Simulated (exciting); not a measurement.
# B K-edge absorption of BN, all-electron BSE, part 3 of 3

Aim: the B K absorption edge of BN with the electron–hole interaction treated explicitly, and what each term of the kernel does.

exciting sodium; X-ray absorption, core-level Bethe-Salpeter equation, exchange and statically screened direct term, Tamm-Dancoff, all-electron LAPW+lo PBE.

So far. Step 5 (Independent particles): Maxima (height): 3.6 eV (0.22), 5.4 eV (0.30), 7.7 eV (0.27) and 10.8 eV (0.20). The spectrum differs from the singlet run by 96 % r.m.s. The highest maximum lies at 5.4 eV (0.30), against -0.7 eV (1.00). Step 6 (Exchange alone): Maxima (height): 3.7 eV (0.18), 5.6 eV (0.27), 7.8 eV (0.26) and 10.9 eV (0.21). The spectrum differs from the independent-particle run by 10 % r.m.s. The highest maximum lies at 5.6 eV (0.27), against 5.4 eV (0.30).

The database entry behind the starting cell has ideal inner coordinates that were not refined, so it need not match the best structure at ambient conditions.

### 8. Local-field cutoff

Changed against the first singlet run: cutoff of the screened term (bohr⁻¹) from 3 to 4.

input.xml

```
<input>
  <title>BN</title>
  <structure speciespath="." autormt="false" epslat="1.0e-5">
    <crystal>
      <basevect>4.7923454512 0.0000000000 0.0000000000</basevect>
      <basevect>-2.3961727256 4.1502929044 0.0000000000</basevect>
      <basevect>0.0000000000 0.0000000000 7.9349599958</basevect>
    </crystal>
    <species speciesfile="N.xml" rmt="1.426">
      <atom coord="0.3333333333 0.6666666667 0.8750000000"/>
      <atom coord="0.6666666667 0.3333333333 0.3750000000"/>
    </species>
    <species speciesfile="B.xml" rmt="1.426">
      <atom coord="0.3333333333 0.6666666667 0.5000000000"/>
      <atom coord="0.6666666667 0.3333333333 0.0000000000"/>
    </species>
  </structure>
  <groundstate do="skip" xctype="GGA_PBE" ngridk="7 7 4" rgkmax="7" gmaxvr="15" nempty="8" swidth="0.001" maxscl="100" epsengy="1e-5"/>
  <xs xstype="BSE" ngridk="6 6 3" ngridq="6 6 3" vkloff="0.097 0.273 0.493" rgkmax="7" nempty="16" gqmax="4" lmaxapwwf="5" lmaxemat="2" broad="0.01654" tevout="true">
    <energywindow intv="6.112 7.729" points="440"/>
    <screening screentype="full" nempty="30"/>
    <BSE xas="true" xasspecies="2" xasatom="1" xasedge="K" bsetype="singlet" nstlxas="1 12"/>
    <qpointset>
      <qpoint>0 0 0</qpoint>
    </qpointset>
    <plan>
      <doonly task="xsgeneigvec"/>
      <doonly task="screen"/>
      <doonly task="scrcoulint"/>
    </plan>
  </xs>
</input>
```

input.xml for the exchange start (cutoff and plan only)

```
  gqmax="3"
  <plan>
    <doonly task="exccoulint"/>
  </plan>
```

input.xml for the last start (plan only)

```
  <plan>
    <doonly task="bse"/>
  </plan>
```

Command:

```console
$ OMP_NUM_THREADS=1 mpirun -n 2 exciting
$ OMP_NUM_THREADS=1 mpirun -n 2 exciting
$ OMP_NUM_THREADS=2 exciting
```

Numbers of over 12 decimals in the logs are rounded to 6 here.

The log of the run:

```text
| EXCITING SODIUM started for task xsgeneigvec ( 301)                          =
One-shot GS runs for BSE calculations
One-shot GS runs for k+qmt/2 grids
Info(xsgeneigvec): Generating eigenvectors for Q-point      1
Info(xsgeneigvec): Generation of eigenvectors finished
| EXCITING SODIUM started for task screen ( 430)                               =
Info(screenlauncher): Calculating screening for unshifted q-grid.
Info(screenlauncher): Number of q points:      21
Info(screenlauncher): lowest (partially)  unoccupied state:      9
[...]
Info(setup_bse_block): Setting up RR part of hamiltonian
Info(setup_bse_block): Singlet spin state
Info(bse): Diagonalizing RR Hamiltonian (TDA)
Info(bse): Invoking Lapack routine ZHEEVR
      2592 eigen solutions found in the interval:
         i1=       1 i2=    2592
Info(bse): Writing excition energies and oscillator strengths to text file.
Info(makespectrum_dist): Making spectrum using formula for coupling with time reversed AR basis.
Info(makespectrum_dist): Using formalism for vanishing momentum transfer.
Info(writederived): Writing quantities derived from the macroscopic dielectric function.
Info(bselauncher): Spectrum finished for iqmt=  1
Info(bselauncher): All done for BSE type singlet
```

Elapsed: 16 min, on 2 MPI ranks of Arm Neoverse V1, shared host.

Wall time by task: xsgeneigvec 8.9 s, screen 4.6 min, scrcoulint 8.3 min, exccoulint 2.6 min, bse 20 s.

The spectrum differs from the singlet run by 22 % r.m.s. Moving the earlier curve by -0.2 eV leaves 7 %. The highest maximum lies at -0.9 eV (1.09), against -0.7 eV (1.00). The first bright state moves from -0.80 to -0.96 eV. The kernels miss the short-range part of the Coulomb interaction, its components above their cutoff.

| E (eV) | first run | this run |
| --- | --- | --- |
| -4.0 | 0.02 | 0.03 |
| -3.0 | 0.05 | 0.05 |
| -2.0 | 0.12 | 0.17 |
| -1.0 | 0.74 | 1.02 |
| 0.0 | 0.46 | 0.37 |
| 1.0 | 0.27 | 0.25 |
| 2.0 | 0.22 | 0.20 |
| 3.0 | 0.18 | 0.16 |
| 4.0 | 0.16 | 0.15 |
| 5.0 | 0.11 | 0.10 |
| 6.0 | 0.12 | 0.12 |
| 7.0 | 0.10 | 0.09 |
| 8.0 | 0.07 | 0.07 |
| 9.0 | 0.07 | 0.07 |
| 10.0 | 0.06 | 0.06 |
| 11.0 | 0.04 | 0.04 |
| 12.0 | 0.05 | 0.05 |
| 13.0 | 0.08 | 0.08 |

### 9. Another input

In this try the input is made faulty on purpose, to show what that does.

Changes to input.xml since step 8:

```diff
@@ -18,3 +18,3 @@
   <groundstate do="skip" xctype="GGA_PBE" ngridk="7 7 4" rgkmax="7" gmaxvr="15" nempty="8" swidth="0.001" maxscl="100" epsengy="1e-5"/>
-  <xs xstype="BSE" ngridk="6 6 3" ngridq="6 6 3" vkloff="0.097 0.273 0.493" rgkmax="7" nempty="16" gqmax="4" lmaxapwwf="5" lmaxemat="2" broad="0.01654" tevout="true">
+  <xs xstype="BSE" ngridk="4 4 2" ngridq="4 4 2" vkloff="0 0 0" rgkmax="7" nempty="16" gqmax="3" lmaxapwwf="5" lmaxemat="2" broad="0.01654" tevout="true">
     <energywindow intv="6.112 7.729" points="440"/>
@@ -27,4 +27,8 @@
       <doonly task="xsgeneigvec"/>
+      <doonly task="writepmatxs"/>
+      <doonly task="scrgeneigvec"/>
+      <doonly task="scrwritepmat"/>
       <doonly task="screen"/>
       <doonly task="scrcoulint"/>
+      <doonly task="exccoulint"/>
     </plan>
```

input.xml for the last start (plan only)

```
  <plan>
    <doonly task="bse"/>
  </plan>
```

Command:

```console
$ OMP_NUM_THREADS=1 mpirun -n 2 exciting
$ OMP_NUM_THREADS=2 exciting
```

The log of the run:

```text
| EXCITING SODIUM started for task xsgeneigvec ( 301)                          =
One-shot GS runs for BSE calculations
One-shot GS runs for k+qmt/2 grids
Info(xsgeneigvec): Generating eigenvectors for Q-point      1
Info(xsgeneigvec): Generation of eigenvectors finished
| EXCITING SODIUM started for task writepmatxs ( 320)                          =
Info(writepmatxs): Momentum matrix elements finished
| EXCITING SODIUM started for task scrgeneigvec ( 401)                         =
One-shot GS runs for BSE calculations
One-shot GS runs for k+qmt/2 grids
[...]
Info(setup_bse_block): Setting up RR part of hamiltonian
Info(setup_bse_block): Singlet spin state
Info(bse): Diagonalizing RR Hamiltonian (TDA)
Info(bse): Invoking Lapack routine ZHEEVR
       768 eigen solutions found in the interval:
         i1=       1 i2=     768
Info(bse): Writing excition energies and oscillator strengths to text file.
Info(makespectrum_dist): Making spectrum using formula for coupling with time reversed AR basis.
Info(makespectrum_dist): Using formalism for vanishing momentum transfer.
Info(writederived): Writing quantities derived from the macroscopic dielectric function.
Info(bselauncher): Spectrum finished for iqmt=  1
Info(bselauncher): All done for BSE type singlet
```

The job ended after 1.7 min (2 MPI ranks).

The input has a fault: a coarse mesh through the zone centre samples only symmetric points. In all it changes the k mesh from 6×6×3 to 4×4×2 and mesh offset from shifted to 0 0 0. Against the singlet run the r.m.s. difference is 22 %. The highest maximum lies at -0.9 eV (0.88), against -0.7 eV (1.00). The first bright state moves from -0.80 to -0.93 eV. The lowest bare transition of this run lies at 0.72 eV, against 0.49. A coarse mesh samples few band energies, and it inflates the long-range part of the attraction. Symmetric points repeat the same band energies.

| E (eV) | first run | this run |
| --- | --- | --- |
| -4.0 | 0.02 | 0.02 |
| -3.0 | 0.05 | 0.05 |
| -2.0 | 0.12 | 0.14 |
| -1.0 | 0.74 | 0.82 |
| 0.0 | 0.46 | 0.35 |
| 1.0 | 0.27 | 0.30 |
| 2.0 | 0.22 | 0.20 |
| 3.0 | 0.18 | 0.27 |
| 4.0 | 0.16 | 0.17 |
| 5.0 | 0.11 | 0.12 |
| 6.0 | 0.12 | 0.13 |
| 7.0 | 0.10 | 0.08 |
| 8.0 | 0.07 | 0.09 |
| 9.0 | 0.07 | 0.05 |
| 10.0 | 0.06 | 0.05 |
| 11.0 | 0.04 | 0.03 |
| 12.0 | 0.05 | 0.05 |
| 13.0 | 0.08 | 0.07 |

### 10. The levels of theory side by side

| level | curve passes 0.15 (eV) | highest maximum (eV) | its height |
| --- | --- | --- | --- |
| IP | 2.3 | 5.4 | 0.30 |
| RPA | 3.1 | 5.6 | 0.27 |
| singlet | -1.8 | -0.7 | 1.00 |

| E (eV) | IP | RPA | singlet |
| --- | --- | --- | --- |
| -4.0 | 0.00 | 0.00 | 0.02 |
| -3.0 | 0.01 | 0.00 | 0.05 |
| -2.0 | 0.01 | 0.01 | 0.12 |
| -1.0 | 0.01 | 0.01 | 0.74 |
| 0.0 | 0.02 | 0.02 | 0.46 |
| 1.0 | 0.07 | 0.05 | 0.27 |
| 2.0 | 0.14 | 0.11 | 0.22 |
| 3.0 | 0.18 | 0.15 | 0.18 |
| 4.0 | 0.20 | 0.18 | 0.16 |
| 5.0 | 0.28 | 0.24 | 0.11 |
| 6.0 | 0.24 | 0.24 | 0.12 |
| 7.0 | 0.21 | 0.20 | 0.10 |
| 8.0 | 0.26 | 0.26 | 0.07 |
| 9.0 | 0.18 | 0.19 | 0.07 |
| 10.0 | 0.18 | 0.18 | 0.06 |
| 11.0 | 0.19 | 0.21 | 0.04 |
| 12.0 | 0.11 | 0.13 | 0.05 |
| 13.0 | 0.08 | 0.08 | 0.08 |

### 11. Outcome

| Item | Value |
| --- | --- |
| absorber and edge | B K, atom 3 |
| surroundings | 4 N at 1.56 Å (tetrahedral, site symmetry 3m) |
| first bright state | -0.80 eV from the Kohn–Sham onset, on this mesh |
| highest maximum | -0.7 eV |
| cost of the BSE run | 9.5 min on 2 MPI ranks of Arm Neoverse V1, shared host; the last task ran on as many threads |

In words: Is a core exciton bound? Yes on this mesh: the first bright state (over 5 % of the brightest) lies at -0.80 eV from the Kohn–Sham onset and at -1.28 eV from the lowest bare transition of its own mesh; weaker or dark states reach down to -1.02 eV. Changing the half width (eV) from 0.45 to 1.35 alters the spectrum by 43 % r.m.s. Changing the cutoff of the screened term (bohr⁻¹) from 3 to 4 alters the spectrum by 22 % r.m.s. Exchange alone changes the independent-particle spectrum by 10 % r.m.s. With 108 k points the binding energies are rough. The kernel cutoff is low for a compact core orbital, so the effect of exchange is a lower bound. The zero comes from the unshifted 7×7×4 ground-state mesh; it is exact only where the band minimum lies on that mesh. The Kohn–Sham onset, 178 eV, is no photon energy (tabulated edge of the element: 188 eV): the scale needs a rigid shift. No quasiparticle correction widens the gap or stretches the bands. Vibrations and energy-dependent lifetimes are left out. The structure is a published determination, not relaxed.

[Banner, clock and machine lines of the logs are left out without a mark of their own.]

[Logs are printed without paths, hosts, clocks, repeated set-up lines and the standing remarks that a program may print on its own settings, such as how far it seeks lower states.]

[Hosts, paths, dates, database ids (printed as entryN), source tags and the programs' standing remarks are cut or masked in the printed files.]
